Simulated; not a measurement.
# GaAs (F-43m): optical mode 1 T2, doublet against strain, fitted and tested on a withheld row

System: GaAs (F-43m), 1 Ga and 1 As in the cell. From the study “GaAs (F-43m): modes against biaxial strain in the (111) plane”.

Method: DFT PBE, scalar-relativistic, plane waves, PAW; PAW set soft_1. Settings shared by all rows: cutoff 420 eV, 12×12×12 k-mesh. These are harmonic frequencies at zero temperature: anharmonic shifts, linewidths and thermal expansion are left out. Only the zone centre was solved, so an instability at another wavevector cannot show here.

Optical modes are counted from below at rest and tracked from member to member by their patterns, and modes that stay within 0.3 cm⁻¹ of each other stand once; labels, where given, are those at rest; the edges not held and the atoms are relaxed in each cell.

Results; the value marked ? is withheld:

| strain (%) | optical mode 1 T2, doublet (cm⁻¹) |
| --- | --- |
| -4 | 274.97 |
| -3 | 269.73 |
| -2 | 264.11 |
| -1 | 258.15 |
| 0 | ? |
| 1 | 244.79 |
| 2 | 238.23 |
| 3 | 231.47 |
| 4 | 224.49 |

What optical mode 1 T2, doublet should the row at strain = 0 % hold? Fit a suitable law to the other rows.

**Law.** A mode that keeps its pattern shifts smoothly with strain, linearly at first; a cubic holds the slope and its change. In symbols, ω = c0 + c1 x + c2 x² + c3 x³, x in %, with optical mode 1 T2, doublet in cm⁻¹.

**Fit.** Least squares on 8 rows gives c0 = 251.617, c1 = -6.5403, c2 = -0.11663 and c3 = 0.014966.

| strain (%) | computed | fit | computed − fit |
| --- | --- | --- | --- |
| -4 | 274.97 | 274.954 | 0.016 |
| -3 | 269.73 | 269.784 | -0.054 |
| -2 | 264.11 | 264.111 | -0.001 |
| -1 | 258.15 | 258.026 | 0.124 |
| 1 | 244.79 | 244.975 | -0.185 |
| 2 | 238.23 | 238.190 | 0.040 |
| 3 | 231.47 | 231.351 | 0.119 |
| 4 | 224.49 | 224.548 | -0.058 |

At zero strain the mode shifts by -6.54 cm⁻¹, or -2.6 %, for each percent of strain.

**Prediction.** At strain = 0 % the law predicts 251.617 cm⁻¹. The computed value is 251.90 cm⁻¹, 0.283 above the prediction (0.1 % of it). The row lies between fitted rows, so this is an interpolation. The miss is 3 times the rms residual of the fit, 0.095.

Wall times in the study that this comes from, which may hold more runs than are used here (PBE, GaAs, 2 atoms, k-mesh 12×12×12, cutoff 420 eV), all on 4 threads of Arm Neoverse V2, shared host:

| run | runs | wall time |
| --- | --- | --- |
| cell relaxation | 10 | 3.2 to 18 s each |
| DFPT phonons | 9 | 11 to 34 s each |

[Hosts, paths, dates, database ids (printed as entryN), source tags and the programs' standing remarks are cut or masked in the printed files.]
